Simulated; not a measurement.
**Dielectric function and optical constants of CsPbBr3**

Aim: the dielectric function of CsPbBr3, and the optical constants that follow from it.

Main program and level: unnamed code; DFT, PBE, plane-wave PAW, default files, scalar-relativistic, independent-particle optical response without local fields.

Most raw output is cut from this account.

In doubt: the program warns that the response may not be converged on this k-mesh (step 4), which bears on dielectric and field responses.

## Step 1: Set-up

Symmetry: Pm-3m, No. 221, cubic system. The conventional cell has a = 5.870 Å, b = 5.870 Å, c = 5.870 Å, α = 90.00°, β = 90.00°, γ = 90.00°. Nearest to Pb lie 6 Br at 2.94 Å. Nearest to Cs lie 12 Br at 4.15 Å. Nearest to Br lie 2 Pb at 2.94 Å and 4 Cs at 4.15 Å. Farther neighbours and most contacts between anions are not listed.

## Step 2: Ground state and bands

First the ground state: is it a metal or has it a gap?

This step: DFT, PBE, plane-wave PAW, default files, scalar-relativistic, ground state.

Input file input.yaml:

```yaml
crystal:
  lattice:
    - [5.87, 0.0, 0.0]
    - [0.0, 5.87, 0.0]
    - [0.0, 0.0, 5.87]
  atoms:
    - { symbol: Pb, position: [0.5, 0.5, 0.5] }
    - { symbol: Cs, position: [0.0, 0.0, 0.0] }
    - { symbol: Br, position: [0.5, 0.5, 0.0] }
    - { symbol: Br, position: [0.5, 0.0, 0.5] }
    - { symbol: Br, position: [0.0, 0.5, 0.5] }
kpoints:
  mp_grid: { grid: [4, 4, 4] }
  band_path:
    path:
      - [[0.0, 0.0, 0.0], [0.0, 0.5, 0.0], [0.5, 0.5, 0.0], [0.0, 0.0, 0.0], [0.5, 0.5, 0.5], [0.0, 0.5, 0.0]]
      - [[0.5, 0.5, 0.0], [0.5, 0.5, 0.5]]
    npoints: 10
scf:
  occupations: { method: fermi_dirac, width: 0.05 }
  n_extra_bands: 9
hamiltonian:
  xc: pbe
  pseudopotentials: { kind: paw }
output:
  forces: true
  stress: true
  populations: true
  write_bands: true
  write_density: true
  write_potential: true
  elf: true
  volumetric_format: npy
```

The run is started by

```sh
> dft run input.yaml --threads 4 --pin off --max-ram 8192MiB --backend cpu --events-out ev --progress --plain --runs-dir out
```

Run time: 3.6 s. Hardware: 4 threads of Arm Neoverse V2, shared host; peak memory 0.55 GiB; 12 s of CPU time.

Read-outs, printed or worked out from the files:

| Quantity | Value |
| --- | --- |
| free energy | -25933.1846 eV |
| Fermi energy | 4.580 eV |
| gap by band count | 1.522 eV |
| electrons | 44 |
| symmetry operations | 48 |
| pressure | 1.559 GPa |
| volume | 202.3 Å³ |
| gap on the path | 1.522 eV |
| least direct gap on the path | 1.522 eV |

There is a gap, 1.52 eV on the path, so no carriers' term is needed. The cell is left with a pressure of 1.6 GPa, as it stands unrelaxed at this level.

The electronic bands at the labelled points (eV, zero at the Fermi level; v1 is the highest filled band, c1 the lowest empty one):

```csv
point,v4,v3,v2,v1,c1,c2,c3,c4
Γ,-2.92,-2.81,-2.81,-2.81,2.25,3.34,3.34,4.09
halfway,-2.99,-2.86,-2.86,-2.77,2.82,3.56,3.74,3.78
X,-3.05,-2.91,-2.91,-2.18,1.83,3.69,4.31,4.36
halfway,-3.02,-2.94,-2.66,-2.01,1.58,3.06,4.15,4.30
M,-3.15,-3.03,-2.45,-1.44,1.34,1.34,4.13,4.41
halfway,-2.95,-2.91,-2.69,-2.69,3.08,3.22,3.54,4.07
Γ,-2.92,-2.81,-2.81,-2.81,2.25,3.34,3.34,4.09
halfway,-2.71,-2.70,-2.70,-2.69,2.93,2.93,2.94,3.78
R,-2.44,-2.44,-2.44,-0.73,0.79,0.79,0.79,3.74
halfway,-2.77,-2.72,-2.61,-1.88,1.33,2.73,2.81,4.07
X,-3.05,-2.91,-2.91,-2.18,1.83,3.69,4.31,4.36
jump to M,-3.15,-3.03,-2.45,-1.44,1.34,1.34,4.13,4.41
halfway,-2.71,-2.71,-2.44,-1.30,1.07,1.07,2.55,4.18
R,-2.44,-2.44,-2.44,-0.73,0.79,0.79,0.79,3.74
```

Valence density in the ac plane at fractional y = 0.500, with atoms of Pb and Br within 0.2 Å of it. It is the smooth field of the valence electrons, not physical close to the nuclei.

Values in units of 1e0 e/Å³, 16 rows by 16 columns, each cell a mean:
```
0.0 0.0 0.0 0.0 0.2 0.5 1.1 0.8 0.6 1.1 0.8 0.3 0.1 0.0 0.0 0.0
0.0 0.0 0.0 0.0 0.1 0.3 0.7 1.0 1.1 0.9 0.5 0.2 0.1 0.0 0.0 0.0
0.0 0.0 0.0 0.0 0.1 0.2 0.3 0.5 0.6 0.5 0.2 0.1 0.0 0.0 0.0 0.0
0.1 0.1 0.1 0.0 0.0 0.1 0.2 0.3 0.3 0.2 0.1 0.1 0.0 0.0 0.1 0.1
0.3 0.3 0.1 0.1 0.1 0.1 0.2 0.3 0.4 0.3 0.1 0.1 0.1 0.1 0.2 0.3
0.9 0.7 0.4 0.2 0.1 0.2 0.6 1.3 1.5 0.9 0.4 0.1 0.1 0.2 0.5 0.8
1.0 1.1 0.7 0.3 0.2 0.5 1.7 4.0 4.9 2.9 0.9 0.3 0.2 0.5 0.9 1.1
0.2 0.9 0.9 0.4 0.3 0.7 2.8 7.1 9.0 4.9 1.5 0.4 0.3 0.6 1.1 0.6
0.6 1.0 0.8 0.4 0.2 0.6 2.3 5.7 7.1 4.0 1.3 0.3 0.3 0.5 1.0 0.8
1.1 0.9 0.5 0.2 0.2 0.3 1.0 2.3 2.8 1.7 0.6 0.2 0.2 0.3 0.7 1.1
0.6 0.4 0.2 0.1 0.1 0.1 0.3 0.6 0.7 0.5 0.2 0.1 0.1 0.2 0.3 0.5
0.2 0.1 0.1 0.1 0.0 0.1 0.2 0.2 0.3 0.2 0.1 0.1 0.0 0.1 0.1 0.2
0.1 0.0 0.0 0.0 0.1 0.1 0.2 0.4 0.4 0.3 0.2 0.1 0.0 0.0 0.0 0.0
0.0 0.0 0.0 0.0 0.1 0.2 0.5 0.8 0.9 0.7 0.4 0.1 0.1 0.0 0.0 0.0
0.0 0.0 0.0 0.0 0.1 0.4 0.9 1.0 0.9 1.1 0.7 0.3 0.1 0.0 0.0 0.0
0.0 0.0 0.0 0.1 0.2 0.6 1.1 0.6 0.2 1.0 0.9 0.3 0.1 0.0 0.0 0.0
```
Atoms in or near the plane, at fractional coordinates: Pb at (0.50, 0.50), Br at (0.50, 0.00), Br at (0.00, 0.50).

Electrostatic potential energy in the ac plane at fractional y = 0.500, with atoms of Pb and Br within 0.2 Å of it. With pseudopotentials it is smooth inside the atoms' cores, unlike the true potential.

Values in eV, 16 rows by 16 columns, each cell a mean:
```
  8   8   8   8   7  -1 -35 -66 -68 -57 -15   5   8   8   8   8
  8   8   8   8   8   4 -10 -36 -43 -24  -1   6   8   8   8   8
  8   8   8   8   8   6   3  -2  -4   1   5   7   8   8   8   8
  8   8   8   8   8   7   5   3   3   4   6   7   8   8   8   8
  4   5   7   7   7   5   2  -2  -4  -1   3   6   7   7   6   5
-20  -8   3   6   5   1 -12 -26 -29 -21  -5   3   6   5  -1 -15
-62 -44  -9   3   3  -7 -32 -36 -33 -37 -21  -1   4   1 -24 -57
-68 -63 -21   2   2 -14 -37 -26 -20 -33 -29  -4   3  -4 -43 -68
-68 -57 -16   2   2 -11 -36 -31 -26 -36 -26  -2   3  -2 -36 -66
-42 -24  -1   5   4  -3 -22 -36 -37 -32 -12   2   5   3 -10 -35
 -2   2   6   7   6   3  -3 -11 -14  -7   1   5   7   6   4  -1
  7   7   8   8   7   6   4   2   2   3   5   7   8   8   8   7
  8   8   8   8   8   7   5   2   2   3   6   7   8   8   8   8
  8   8   8   8   8   6  -1 -16 -21  -9   3   7   8   8   8   8
  8   8   8   8   7   2 -24 -57 -63 -44  -8   5   8   8   8   8
  8   8   8   8   7  -2 -42 -68 -68 -62 -20   4   8   8   8   8
```
Atoms in or near the plane, at fractional coordinates: Pb at (0.50, 0.50), Br at (0.50, 0.00), Br at (0.00, 0.50).

## Step 3: Spectrum

The spectrum is a sum over vertical transitions between filled and empty bands at the fixed density, so many empty bands are needed.

This step: DFT, PBE, plane-wave PAW, default files, scalar-relativistic, independent-particle optical response without local fields.

input.yaml, the sections that differ from step 2:

```yaml
kpoints:
  mp_grid: { grid: [4, 4, 4] }
scf:
  occupations: { method: fixed }
output:
  optics:
    e_range: [0, 22]
    de: 0.05
    sigma: 0.15
    nscf_kmesh: { grid: [6, 6, 6] }
    bands: { spectra_wanted_up_to: 22 }
# crystal, hamiltonian: as in step 2
```

Wall time 29 s (4 threads); peak memory 1.6 GiB; 1.9 min of CPU time.

Numbers from this step:

```
electronic dielectric constant ε∞, mean over x, y and z (by symmetry where fewer were run)                                                          : 5.131
absorption onset, first axis (α over 10⁴ cm⁻¹, or the direct gap if that lies higher)                                                               : 1.566 eV
main peak of Im epsilon, first axis                                                                                                                 : 3.936 eV
photocurrent from vertical transitions in a film 500 nm thick on a perfect mirror (two passes), AM1.5G, no front reflection, all carriers collected : 26.26 mA/cm²
least direct gap on the mesh                                                                                                                        : 1.522 eV
bands summed                                                                                                                                        : 111
spectra valid up to                                                                                                                                 : 27.75 eV
program's estimate of the k-sum error in Im epsilon                                                                                                 : 0.07 %
electrons in the f-sum                                                                                                                              : 41.25
```

The Im ε, any direction has structure finer than the step of the table below, so its rows give means over 1 eV, whole bins alone (the curve runs from 0 to 22 eV). Peaks (eV: height): 4.0: 5.52, 7.2: 4.40, 9.9: 3.54, 14.2: 3.22.

Im ε, any direction against photon energy; means over each step:

```csv
photon energy (eV),"Im ε, any direction"
1,0.0121
2,1.19
3,3.94
4,4.97
5,2.93
6,2.24
7,3.43
8,2.50
9,1.88
10,2.86
11,2.08
12,1.51
13,2.23
14,2.73
15,1.17
16,0.919
17,0.681
18,0.485
19,0.565
20,0.483
21,0.406
```

Re ε, any direction against photon energy:

photon energy (eV), Re ε, any direction and a bar from the least value:
```
        0       5.13 ########################
        1       5.45 #########################
        2       6.62 ##############################
        3       5.76 ##########################
        4       2.98 ###############
        5       1.54 #########
        6       2.18 ############
        7       3.19 ################
        8       0.81 ######
        9       1.85 ##########
       10       0.75 ######
       11       0.71 ######
       12       0.78 ######
       13       1.37 ########
       14       0.38 ####
       15      -0.66 
       16      -0.13 ##
       17      -0.02 ###
       18       0.20 ####
       19       0.32 ####
       20       0.31 ####
       21       0.35 ####
       22       0.29 ####
```

Table of refractive index n and extinction k by photon energy:

```csv
photon energy (eV),n,k
0.0,2.27,0
0.5,2.28,0
1.0,2.34,0
1.5,2.49,0.0344
2.0,2.58,0.225
2.5,2.69,0.433
3.0,2.54,0.836
3.5,2.40,0.965
4.0,2.14,1.27
4.5,1.73,1.26
5.0,1.51,0.866
5.5,1.62,0.774
6.0,1.59,0.587
6.5,1.82,0.737
7.0,1.97,0.829
7.5,1.51,1.29
8.0,1.28,0.905
8.5,1.17,0.706
9.0,1.50,0.630
9.5,1.60,0.722
10.0,1.47,1.19
10.5,1.19,0.911
11.0,1.19,0.844
11.5,1.03,0.857
12.0,1.12,0.690
12.5,1.28,0.621
13.0,1.45,0.847
13.5,1.37,1.00
14.0,1.18,1.01
14.5,0.774,1.40
15.0,0.511,0.962
15.5,0.636,0.775
16.0,0.669,0.760
16.5,0.605,0.671
17.0,0.558,0.577
17.5,0.531,0.533
18.0,0.600,0.395
18.5,0.668,0.343
19.0,0.710,0.425
19.5,0.638,0.401
20.0,0.667,0.365
20.5,0.639,0.345
21.0,0.656,0.279
21.5,0.668,0.323
22.0,0.607,0.289
```

The loss function −Im 1/ε at q → 0, any direction has structure finer than the step of the table below, so its rows give means over 1 eV, whole bins alone (the curve runs from 0 to 22 eV). Peaks (eV: height): 8.4: 0.476, 11.7: 0.589, 17.7: 2.02, 20.6: 1.59.

Table of loss function −Im 1/ε at q → 0, any direction by energy loss; means over each step:

```csv
energy loss (eV),"loss function −Im 1/ε at q → 0, any direction"
1,3.3e-4
2,0.0250
3,0.0770
4,0.144
5,0.261
6,0.223
7,0.187
8,0.379
9,0.309
10,0.310
11,0.447
12,0.517
13,0.340
14,0.353
15,0.699
16,1.06
17,1.47
18,1.78
19,1.35
20,1.51
21,1.42
```

The reflectivity at normal incidence, any direction has structure finer than the step of the table below, so its rows give means over 1 eV, whole bins alone (the curve runs from 0 to 22 eV). Peaks (eV: height): 4.0: 25.5, 7.5: 24.1, 10.1: 22.5, 13.8: 22.5, 14.6: 40.6, 16.2: 24.7.

The reflectivity at normal incidence, any direction by photon energy; means over each step:

```csv
photon energy (eV),"reflectivity at normal incidence, any direction (%)"
1,16.3
2,20.0
3,23.1
4,24.1
5,16.1
6,12.0
7,18.2
8,16.8
9,9.81
10,18.2
11,15.1
12,9.95
13,12.8
14,24.0
15,33.9
16,21.8
17,19.6
18,12.9
19,8.67
20,8.84
21,7.24
```

From ε follow the optical constants at some laser and lamp lines:

```csv
wavelength (nm),n,k,R (%),1/α
1064,2.37,0.000,16.5,over 1 mm
633,2.58,0.212,19.7,237 nm
532,2.65,0.344,21.1,123 nm
450,2.72,0.677,23.9,53 nm
405,2.51,0.843,22.9,38 nm
365,2.43,0.929,23.0,31 nm
193,1.82,0.687,13.6,22 nm
```

A polished face would reflect 21 % of daylight and look grey (CIE x = 0.299, y = 0.315 under D65).

The f-sum over the summed bands holds 41.2 of the cell's 44 electrons outside the frozen cores. Up to 22 eV the strength has a mean oscillator energy of 7.4 eV, well above the main peak, so higher transitions carry much of it.

## Step 4: Static response with local fields

Perturbation theory gives the static response with local fields and the functional's kernel, and it needs no empty bands.

This step: DFT, PBE, plane-wave PAW, default files, scalar-relativistic, static field response by perturbation theory with local fields.

input.yaml: that of step 3 with these lines changed.

```diff
@@ -18,8 +18,2 @@
   pseudopotentials: { kind: paw }
-output:
-  optics:
-    e_range: [0, 22]
-    de: 0.05
-    sigma: 0.15
-    nscf_kmesh: { grid: [6, 6, 6] }
-    bands: { spectra_wanted_up_to: 22 }
+dielectric: {}
```

Elapsed: 24 s, on 4 threads; peak memory 0.85 GiB; 87 s of CPU time.

Read-outs, printed or worked out from the files:

```
electronic dielectric constant ε∞, mean over x, y and z (by symmetry where fewer were run) : 4.716
```

ε∞ with local fields:

```
4.72 0.00 0.00
0.00 4.72 0.00
0.00 0.00 4.72
```

Diagonal elements. Born, by row:

```csv
atom,Z*xx (e),Z*yy (e),Z*zz (e)
Pb1,4.286,4.286,4.286
Cs2,1.334,1.334,1.334
Br3,-0.735,-0.735,-4.15
Br4,-0.735,-4.15,-0.735
Br5,-4.15,-0.735,-0.735
```

Mean Born charges are Pb +4.29, Cs +1.33 and Br -1.87, against formal valences of +2, +1 and -1. That of Pb exceeds its valence by 114 %, the mark of charge moving along hybridised bonds as the atoms shift.

## Step 5: Outcome

* gap on the path: 1.52 eV
* least direct gap on the path: 1.52 eV
* electronic dielectric constant ε∞, mean over x, y and z (by symmetry where fewer were run) (independent particles): 5.13
* absorption onset, first axis (α over 10⁴ cm⁻¹, or the direct gap if that lies higher): 1.57 eV
* main peak of Im epsilon, first axis: 3.94 eV
* photocurrent from vertical transitions in a film 500 nm thick on a perfect mirror (two passes), AM1.5G, no front reflection, all carriers collected: 26.3 mA/cm²
* electronic dielectric constant ε∞, mean over x, y and z (by symmetry where fewer were run) (static response with local fields): 4.72

In words: At this level (PBE, independent particles) CsPbBr3 has ε∞ = 5.13 (4.72 with local fields) and n = 2.31 at 1550 nm; absorption sets in near 1.6 eV, and Im ε peaks at 3.9 eV. The gap on the path is direct, 1.52 eV. The absorption coefficient passes 10⁴ cm⁻¹ at 1.57 eV, in the infrared, so it absorbs across the visible. Distinct maxima of Im ε, read by a parabola through the highest points, lie at 3.94 eV (5.5), 7.27 eV (4.4), 9.93 eV (3.5) and 14.25 eV (3.2). The f-sum over the summed bands holds 41.2 of the cell's 44 electrons outside the frozen cores. Up to 22 eV the strength has a mean oscillator energy of 7.4 eV, well above the main peak, so higher transitions carry much of it. A polished face would reflect 21 % of daylight and look grey (CIE x = 0.299, y = 0.315 under D65). With local fields and the functional's kernel the static response is 4.72 against 5.13 for independent particles (-8 %). In the base spectrum excitons and phonon-assisted transitions are missing, and so are local fields; PBE gaps are as a rule too small, which pulls the onset down and ε∞ up, while the missing spin-orbit coupling works the other way with such heavy atoms. In the base run ε includes the program's bounded estimate of what the bands above those summed add. Spin-orbit coupling is left out although heavy atoms are present.

[Logs are printed without paths, hosts, clocks, repeated set-up lines and the standing remarks that a program may print on its own settings, such as how far it seeks lower states.]

[Hosts, paths, dates, database ids (printed as entryN), source tags and the programs' standing remarks are cut or masked in the printed files.]
